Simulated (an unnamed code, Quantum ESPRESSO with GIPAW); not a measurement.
## 17O and 87Sr NMR of SrHfO3, calculated

Aim: the magnetic shielding tensor of every site in SrHfO3 and the field gradients at its nuclei.

Main program and level: Quantum ESPRESSO with GIPAW 8.0dev (patched build); DFT, PBEsol, plane-wave PAW (pslibrary 1.0.0 recipes), scalar-relativistic, GIPAW; a patched development version of the program.

### 1. The starting structure

It takes space group Pnma (No. 62, orthorhombic). The conventional cell has a = 5.765 Å, b = 8.134 Å, c = 5.752 Å, α = 90.00°, β = 90.00°, γ = 90.00°. Hf has 6 O at 2.07 Å nearest. Nearest to Sr lie 10 O at 2.55 to 3.22 Å. O has 2 Hf at 2.07 Å and 3 Sr at 2.58 to 2.88 Å nearest. Nearest to O lie 2 Hf at 2.07 Å and 4 Sr at 2.55 to 3.22 Å. Farther neighbours and most contacts between anions are not listed.

The cell is an entry of the Crystallography Open Database; it need not be the form that is stable at ambient conditions.

This structure had its atoms relaxed beforehand (DFT, PBEsol, plane-wave PAW (pslibrary 1.0.0 recipes), Quantum ESPRESSO with GIPAW), starting from the database entry, since shieldings follow bond lengths closely.

### 2. The SCF step

First the ground state. The response equations take the occupied wavefunctions as exact, so conv_thr is set much tighter than for an energy. No empty states are asked for: the response is solved without them. The mesh has a spacing of 0.37 Å⁻¹ at most. The PAW files were made with ld1.x from the pslibrary 1.0.0 recipes, with GIPAW reconstruction switched on.

File scf.in:

```
&control
  calculation = 'scf'
  prefix = 'x'
  outdir = './tmp/'
  pseudo_dir = './'
/
&system
  ibrav = 0
  nat = 20
  ntyp = 3
  ecutwfc = 55
  ecutrho = 330
  nbnd = 80
/
&electrons
  conv_thr = 1.0d-10
  mixing_beta = 0.7
  electron_maxstep = 100
/
ATOMIC_SPECIES
  Hf 178.490 Hf.pbesol-spn-kjpaw_psl.1.0.0-gipaw.UPF
  Sr 87.620 Sr.pbesol-spn-kjpaw_psl.1.0.0-gipaw.UPF
  O 15.999 O.pbesol-n-kjpaw_psl.1.0.0-gipaw.UPF
CELL_PARAMETERS angstrom
  5.76460000 0.00000000 0.00000000
  0.00000000 8.13440000 0.00000000
  0.00000000 0.00000000 5.75160000
ATOMIC_POSITIONS crystal
  Hf 0.50000000 0.50000000 0.50000000
  Hf 0.50000000 0.00000000 0.50000000
  Hf 0.00000000 0.50000000 -0.00000000
  Hf 0.00000000 -0.00000000 -0.00000000
  Sr 0.02241241 0.25000000 0.49550328
  Sr 0.97758759 0.75000000 0.50449672
  Sr 0.47758759 0.75000000 0.99550328
  Sr 0.52241241 0.25000000 0.00449672
  O 0.22111897 0.53294617 0.72120340
  O 0.77888103 0.03294617 0.27879660
  O 0.27888103 0.46705383 0.22120340
  O 0.72111897 0.96705383 0.77879660
  O 0.77888103 0.46705383 0.27879660
  O 0.22111897 0.96705383 0.72120340
  O 0.72111897 0.53294617 0.77879660
  O 0.27888103 0.03294617 0.22120340
  O 0.48790156 0.25000000 0.56311574
  O 0.51209844 0.75000000 0.43688426
  O 0.01209844 0.75000000 0.06311574
  O 0.98790156 0.25000000 0.93688426
K_POINTS automatic
  3 3 3 1 1 1
```

Launch:

```
$ mpirun -np 4 pw.x -nk 4 -in scf.in > scf.out
```

Output:

```text
using ibrav=0 with symmetry is DISCOURAGED, use correct ibrav instead

     bravais-lattice index     =            0
     lattice parameter (alat)  =      10.8935  a.u.
     unit-cell volume          =    1820.0360 (a.u.)^3
     number of atoms/cell      =           20
     number of atomic types    =            3
     number of electrons       =       160.00
     number of Kohn-Sham states=           80
     kinetic-energy cutoff     =      55.0000  Ry
     charge density cutoff     =     330.0000  Ry
     scf convergence threshold =      1.0E-10
     mixing beta               =       0.7000
     number of iterations used =            8  plain     mixing
     Exchange-correlation= SLA-PW-PSX-PSC
                           (   1   4  10   8   0   0   0)
[...]
Hf               12.00   178.49000     Hf( 1.00)
     Sr               10.00    87.62000     Sr( 1.00)
     O                 6.00    15.99900     O ( 1.00)

      8 Sym. Ops., with inversion, found ( 6 have fractional translation)
[...]
number of k points=     8
[...]
Dense  grid:   184413 G-vectors     FFT dimensions: (  64,  90,  64)

     Smooth grid:   100373 G-vectors     FFT dimensions: (  54,  80,  54)

     Check: negative core charge=   -0.000001

     Initial potential from superposition of free atoms

     starting charge     159.9647, renormalised to     160.0000
     Starting wfcs are  120 randomized atomic wfcs

     Self-consistent Calculation

     iteration #  1     ecut=    55.00 Ry     beta= 0.70
     Davidson diagonalization with overlap
     ethr =  1.00E-02,  avg # of iterations =  1.0

     total energy              =   -4267.02224309 Ry
     estimated scf accuracy    <       6.86789825 Ry

     iteration #  2     ecut=    55.00 Ry     beta= 0.70
     Davidson diagonalization with overlap
     ethr =  4.29E-03,  avg # of iterations =  6.6

     total energy              =   -4269.89825072 Ry
     estimated scf accuracy    <      10.91280386 Ry

     iteration #  3     ecut=    55.00 Ry     beta= 0.70
     Davidson diagonalization with overlap
     ethr =  4.29E-03,  avg # of iterations =  2.0

     total energy              =   -4269.24879731 Ry
     estimated scf accuracy    <       2.34862847 Ry

[...]
total energy              =   -4271.39106269 Ry
[...]
iteration # 35     ecut=    55.00 Ry     beta= 0.70
     Davidson diagonalization with overlap
     ethr =  1.17E-12,  avg # of iterations =  5.9

     total energy              =   -4271.39106269 Ry
     estimated scf accuracy    <          6.1E-10 Ry

     iteration # 36     ecut=    55.00 Ry     beta= 0.70
     Davidson diagonalization with overlap
     ethr =  3.83E-13,  avg # of iterations =  5.5

     End of self-consistent calculation
     [one-electron energies left out]

!    total energy              =   -4271.39106269 Ry
     total all-electron energy =   -147816.503071 Ry
     estimated scf accuracy    <          6.6E-11 Ry

     The total energy is the sum of the following terms:
     one-electron contribution =    -201.62949298 Ry
     hartree contribution      =     201.61375276 Ry
     xc contribution           =    -327.54161429 Ry
     ewald contribution        =    -820.56206982 Ry
     one-center paw contrib.   =   -3123.27163835 Ry

     convergence has been achieved in  36 iterations
[...]
JOB DONE.
```

Elapsed: 4.9 min, on 4 MPI ranks of Arm Neoverse V1, shared host; peak memory 1.6 GiB.

It converged in 36 cycles to an estimated accuracy of 7e-11 Ry, on 8 irreducible k-points.

### 3. Magnetic response

The job finds the current that a weak uniform field induces (applied as a long wave, q_gipaw) and the field that this current makes at each nucleus. On atoms with p or d valence electrons much of the paramagnetic part arises close to the nucleus, where the PAW partial waves rebuild the true states. pawproj makes the reconstruction use the PAW data sets' own projectors.

File nmr.in:

```
&inputgipaw
  job = 'nmr'
  prefix = 'x'
  tmp_dir = './tmp/'
  restart_mode = 'from_scratch'
  verbosity = 'low'
  q_gipaw = 0.01
  spline_ps = .true.
  conv_threshold = 1.0d-11
  use_nmr_macroscopic_shape = .false.
  pawproj(1) = .true.
  pawproj(2) = .true.
  pawproj(3) = .true.
/
```

Launch:

```
$ mpirun -np 4 gipaw.x -in nmr.in > nmr.out
```

Output:

```text
[banner, memory and clock lines left out]
[a note of our patched build left out]

     Parallelizing q-star over 1 images

     IMPORTANT: XC functional enforced from input :
     Exchange-correlation= PBESOL
                           (   1   4  10   8   0   0   0)
     Any further DFT definition will be discarded
     Please, verify this is what you really want

     Check: negative core charge=   -0.000001
[...]
projs nearly linearly dependent: l=0  n1,n2= 1, 2  s=  0.99147125
[...]
projs nearly linearly dependent: l=0  n1,n2= 1, 2  s=  0.99265140
[...]
alpha_pv=    118.9030 eV

     spline_ps is .false., expect some extrapolation errors

     q-space interpolation up to    66.00 Rydberg

     GIPAW job: nmr
     NMR macroscopic correction: no
[...]
Computing the magnetic susceptibility     isolve=0    ethr=  0.1000E-10
     Starting from scratch
     k-point #    1 of     8      pool #  1    cpu time:       2.5
[...]
End of magnetic susceptibility calculation

     f-sum rule (1st term):
          -168.5916          0.0000          0.0000
             0.0000       -168.6283          0.0000
             0.0000          0.0000       -168.6173

     f-sum rule (2nd term):
            -2.7990          0.0000          0.0000
             0.0000         -2.8013          0.0000
             0.0000          0.0000         -2.8064

     f-sum rule (should be  -171.4577):
          -171.3906          0.0000          0.0000
             0.0000       -171.4296          0.0000
             0.0000          0.0000       -171.4236

[... susceptibilities left out ...]
     Contributions to the NMR chemical shifts: -------------------------------

     Macroscopic shape contribution in ppm:                    0.00
             0.0000          0.0000          0.0000
             0.0000          0.0000          0.0000
             0.0000          0.0000          0.0000

     Core contribution in ppm:

     Atom  1  Hf  pos: (  0.500000  0.705548  0.498872)  core sigma:        8991.76
     Atom  2  Hf  pos: (  0.500000  0.000000  0.498872)  core sigma:        8991.76
     Atom  3  Hf  pos: (  0.000000  0.705548  0.000000)  core sigma:        8991.76
     Atom  4  Hf  pos: (  0.000000  0.000000  0.000000)  core sigma:        8991.76
     Atom  5  Sr  pos: (  0.022412  0.352774  0.494386)  core sigma:        3439.71
     Atom  6  Sr  pos: (  0.977588  1.058321  0.503359)  core sigma:        3439.71
     Atom  7  Sr  pos: (  0.477588  1.058321  0.993258)  core sigma:        3439.71
     Atom  8  Sr  pos: (  0.522412  0.352774  0.004487)  core sigma:        3439.71
     Atom  9  O   pos: (  0.221119  0.752038  0.719577)  core sigma:         270.50
     Atom 10  O   pos: (  0.778881  0.046490  0.278168)  core sigma:         270.50
     Atom 11  O   pos: (  0.278881  0.659057  0.220705)  core sigma:         270.50
     Atom 12  O   pos: (  0.721119  1.364605  0.777040)  core sigma:         270.50
     Atom 13  O   pos: (  0.778881  0.659057  0.278168)  core sigma:         270.50
     Atom 14  O   pos: (  0.221119  1.364605  0.719577)  core sigma:         270.50
     Atom 15  O   pos: (  0.721119  0.752038  0.777040)  core sigma:         270.50
     Atom 16  O   pos: (  0.278881  0.046490  0.220705)  core sigma:         270.50
     Atom 17  O   pos: (  0.487902  0.352774  0.561846)  core sigma:         270.50
     Atom 18  O   pos: (  0.512098  1.058321  0.435899)  core sigma:         270.50
     Atom 19  O   pos: (  0.012098  1.058321  0.062973)  core sigma:         270.50
     Atom 20  O   pos: (  0.987902  0.352774  0.934771)  core sigma:         270.50

     Bare contribution in ppm:

     Atom  1  Hf  pos: (  0.500000  0.705548  0.498872)  bare sigma:          19.17
[...]
Atom  2  Hf  pos: (  0.500000  0.000000  0.498872)  bare sigma:          19.17
[...]
Atom  3  Hf  pos: (  0.000000  0.705548  0.000000)  bare sigma:          19.17
[...]
Atom  4  Hf  pos: (  0.000000  0.000000  0.000000)  bare sigma:          19.17
[...]
Atom  5  Sr  pos: (  0.022412  0.352774  0.494386)  bare sigma:         101.53
[...]
Atom  6  Sr  pos: (  0.977588  1.058321  0.503359)  bare sigma:         101.53
[...]
Atom  7  Sr  pos: (  0.477588  1.058321  0.993258)  bare sigma:         101.53
[...]
Atom  8  Sr  pos: (  0.522412  0.352774  0.004487)  bare sigma:         101.53
[...]
Atom  9  O   pos: (  0.221119  0.752038  0.719577)  bare sigma:         -29.72
[...]
Atom 10  O   pos: (  0.778881  0.046490  0.278168)  bare sigma:         -29.72
[...]
Atom 11  O   pos: (  0.278881  0.659057  0.220705)  bare sigma:         -29.72
[...]
Atom 12  O   pos: (  0.721119  1.364605  0.777040)  bare sigma:         -29.72
[...]
Atom 13  O   pos: (  0.778881  0.659057  0.278168)  bare sigma:         -29.72
[...]
Atom 14  O   pos: (  0.221119  1.364605  0.719577)  bare sigma:         -29.72
[...]
Atom 15  O   pos: (  0.721119  0.752038  0.777040)  bare sigma:         -29.72
[...]
Atom 13  O   pos: (  0.778881  0.659057  0.278168)  para_oo sigma:           0.07
[...]
Atom 14  O   pos: (  0.221119  1.364605  0.719577)  para_oo sigma:           0.07
[...]
Atom 15  O   pos: (  0.721119  0.752038  0.777040)  para_oo sigma:           0.07
[...]
Atom 16  O   pos: (  0.278881  0.046490  0.220705)  para_oo sigma:           0.07
[...]
Atom 17  O   pos: (  0.487902  0.352774  0.561846)  para_oo sigma:           0.06
[...]
Atom 18  O   pos: (  0.512098  1.058321  0.435899)  para_oo sigma:           0.06
[...]
Atom 19  O   pos: (  0.012098  1.058321  0.062973)  para_oo sigma:           0.06
[...]
Atom 20  O   pos: (  0.987902  0.352774  0.934771)  para_oo sigma:           0.06
[...]
Paramagnetic US L_R Q_R contribution in ppm:

     Atom  1  Hf  pos: (  0.500000  0.705548  0.498872)  para_lq sigma:        2813.65
[...]
Atom  2  Hf  pos: (  0.500000  0.000000  0.498872)  para_lq sigma:        2813.65
[...]
Atom  3  Hf  pos: (  0.000000  0.705548  0.000000)  para_lq sigma:        2813.65
[...]
Atom  4  Hf  pos: (  0.000000  0.000000  0.000000)  para_lq sigma:        2813.65
[...]
Atom  5  Sr  pos: (  0.022412  0.352774  0.494386)  para_lq sigma:         802.46
[...]
Atom  6  Sr  pos: (  0.977588  1.058321  0.503359)  para_lq sigma:         802.46
[...]
Atom  7  Sr  pos: (  0.477588  1.058321  0.993258)  para_lq sigma:         802.46
[...]
Atom  8  Sr  pos: (  0.522412  0.352774  0.004487)  para_lq sigma:         802.46
[...]
Atom  9  O   pos: (  0.221119  0.752038  0.719577)  para_lq sigma:        -208.96
[...]
Atom 10  O   pos: (  0.778881  0.046490  0.278168)  para_lq sigma:        -208.96
[...]
Atom 11  O   pos: (  0.278881  0.659057  0.220705)  para_lq sigma:        -208.96
[...]
Atom 12  O   pos: (  0.721119  1.364605  0.777040)  para_lq sigma:        -208.96
[...]
Atom 13  O   pos: (  0.778881  0.659057  0.278168)  para_lq sigma:        -208.96
[...]
Atom 14  O   pos: (  0.221119  1.364605  0.719577)  para_lq sigma:        -208.96
[...]
Atom 15  O   pos: (  0.721119  0.752038  0.777040)  para_lq sigma:        -208.96
[...]
Atom 16  O   pos: (  0.278881  0.046490  0.220705)  para_lq sigma:        -208.96
[...]
Atom 17  O   pos: (  0.487902  0.352774  0.561846)  para_lq sigma:        -208.91
[...]
Atom 18  O   pos: (  0.512098  1.058321  0.435899)  para_lq sigma:        -208.91
[...]
Atom 19  O   pos: (  0.012098  1.058321  0.062973)  para_lq sigma:        -208.91
[...]
Atom 20  O   pos: (  0.987902  0.352774  0.934771)  para_lq sigma:        -208.91
[...]
Total NMR chemical shifts in ppm: ---------------------------------------
     (adopting the Simpson convention for anisotropy and asymmetry)-----------

     Atom  1  Hf  pos: (  0.500000  0.705548  0.498872)  Total sigma:        4565.62
          4566.1117         35.8159          3.1189
            42.2138       4576.7222          1.2552
            -5.5991         16.2684       4554.0277

     Hf      1    anisotropy:     68.64    eta:    0.5511
[...]
Atom  2  Hf  pos: (  0.500000  0.000000  0.498872)  Total sigma:        4565.62
[... its tensor is left out ...]
     Atom  3  Hf  pos: (  0.000000  0.705548  0.000000)  Total sigma:        4565.62
[... its tensor is left out ...]
     Atom  4  Hf  pos: (  0.000000  0.000000  0.000000)  Total sigma:        4565.62
[... its tensor is left out ...]
     Atom  5  Sr  pos: (  0.022412  0.352774  0.494386)  Total sigma:        2857.89
          2822.1973         -0.0000         38.4330
             0.0000       2844.4788         -0.0000
            55.2872          0.0000       2906.9797

     Sr      5    anisotropy:    104.84    eta:    0.6164
[...]
Atom  6  Sr  pos: (  0.977588  1.058321  0.503359)  Total sigma:        2857.89
[... its tensor is left out ...]
     Atom  7  Sr  pos: (  0.477588  1.058321  0.993258)  Total sigma:        2857.89
[... its tensor is left out ...]
     Atom  8  Sr  pos: (  0.522412  0.352774  0.004487)  Total sigma:        2857.89
[... its tensor is left out ...]
     Atom  9  O   pos: (  0.221119  0.752038  0.719577)  Total sigma:         -84.51
           -42.5357        -12.1528       -115.8126
           -14.8193       -165.7345         -7.6113
          -116.2952         -8.7460        -45.2501

     O       9    anisotropy:    235.11    eta:    0.1987
[...]
Atom 10  O   pos: (  0.778881  0.046490  0.278168)  Total sigma:         -84.51
[... its tensor is left out ...]
     Atom 11  O   pos: (  0.278881  0.659057  0.220705)  Total sigma:         -84.51
[... its tensor is left out ...]
     Atom 12  O   pos: (  0.721119  1.364605  0.777040)  Total sigma:         -84.51
[... its tensor is left out ...]
     Atom 13  O   pos: (  0.778881  0.659057  0.278168)  Total sigma:         -84.51
[... its tensor is left out ...]
     Atom 14  O   pos: (  0.221119  1.364605  0.719577)  Total sigma:         -84.51
[... its tensor is left out ...]
     Atom 15  O   pos: (  0.721119  0.752038  0.777040)  Total sigma:         -84.51
[... its tensor is left out ...]
     Atom 16  O   pos: (  0.278881  0.046490  0.220705)  Total sigma:         -84.51
[... its tensor is left out ...]
     Atom 17  O   pos: (  0.487902  0.352774  0.561846)  Total sigma:         -86.41
          -178.7526          0.0000          0.6376
            -0.0000         69.4089          0.0000
            10.1483          0.0000       -149.8816

     O      17    anisotropy:    233.73    eta:    0.1978
[...]
Atom 18  O   pos: (  0.512098  1.058321  0.435899)  Total sigma:         -86.41
[... its tensor is left out ...]
     Atom 19  O   pos: (  0.012098  1.058321  0.062973)  Total sigma:         -86.41
[... its tensor is left out ...]
     Atom 20  O   pos: (  0.987902  0.352774  0.934771)  Total sigma:         -86.41
[... its tensor is left out ...]
```

Run time: 47 min. Hardware: 4 MPI ranks; peak memory 1.1 GiB.

The f-sum rule is met to 0.067 of 171.5 (0.04 %). Converged shieldings require that this miss be small, but a small miss does not prove them.

From the symmetric part of each tensor, with principal values σ11 ≤ σ22 ≤ σ33: σ_iso is their mean, the span is σ33 − σ11 and the skew 3(σ_iso − σ22)/span. (gipaw.x prints an anisotropy in another convention.)

```tsv
site	atom no.	atoms in cell	σ_iso (ppm)	span (ppm)	skew
Hf	1	4	4566	81	0.38
Sr	5	4	2858	126	0.32
O(1)	9	8	-84.5	250.7	0.75
O(2)	17	4	-86.4	249.1	0.75
```

The macroscopic shape term is switched off. For a spherical sample the valence susceptibility of this run would add about 7 ppm to every site, a rough estimate, since the susceptibility converges slowly and lacks part of the PAW terms. Differences within the crystal don't depend on it, but shieldings of different compounds can't be compared to better than a few ppm without it.

In this run the largest span is that of O(1) (site symmetry 1), with principal values -178.4, -147.3 and 72.2 ppm.

How the isotropic values are made up (ppm). The core part is that of the free atom's core; bare is the current of the smooth valence states; the last two are what the PAW spheres add to the diamagnetic and the paramagnetic current:

```tsv
site	core	bare	reconstruction, dia	reconstruction, para
Hf	8991.8	19.2	-47.1	-4398.2
Sr	3439.7	101.5	-26.2	-657.2
O(1)	270.5	-29.7	17.5	-342.8
O(2)	270.5	-30.3	17.6	-344.2
```

(Part 1 of 2 ends here.)

[Banner, clock, file and message-heading lines were taken out of the pw.x and gipaw.x logs.]

[Logs are printed without paths, hosts, clocks, repeated set-up lines and the standing remarks that a program may print on its own settings, such as how far it seeks lower states.]

[Hosts, paths, dates, database ids (printed as entryN), source tags and the programs' standing remarks are cut or masked in the printed files.]

[Where no reference line passes its bar on scatter, no shift is given, so a measured shift of this compound may stand uncompared.]
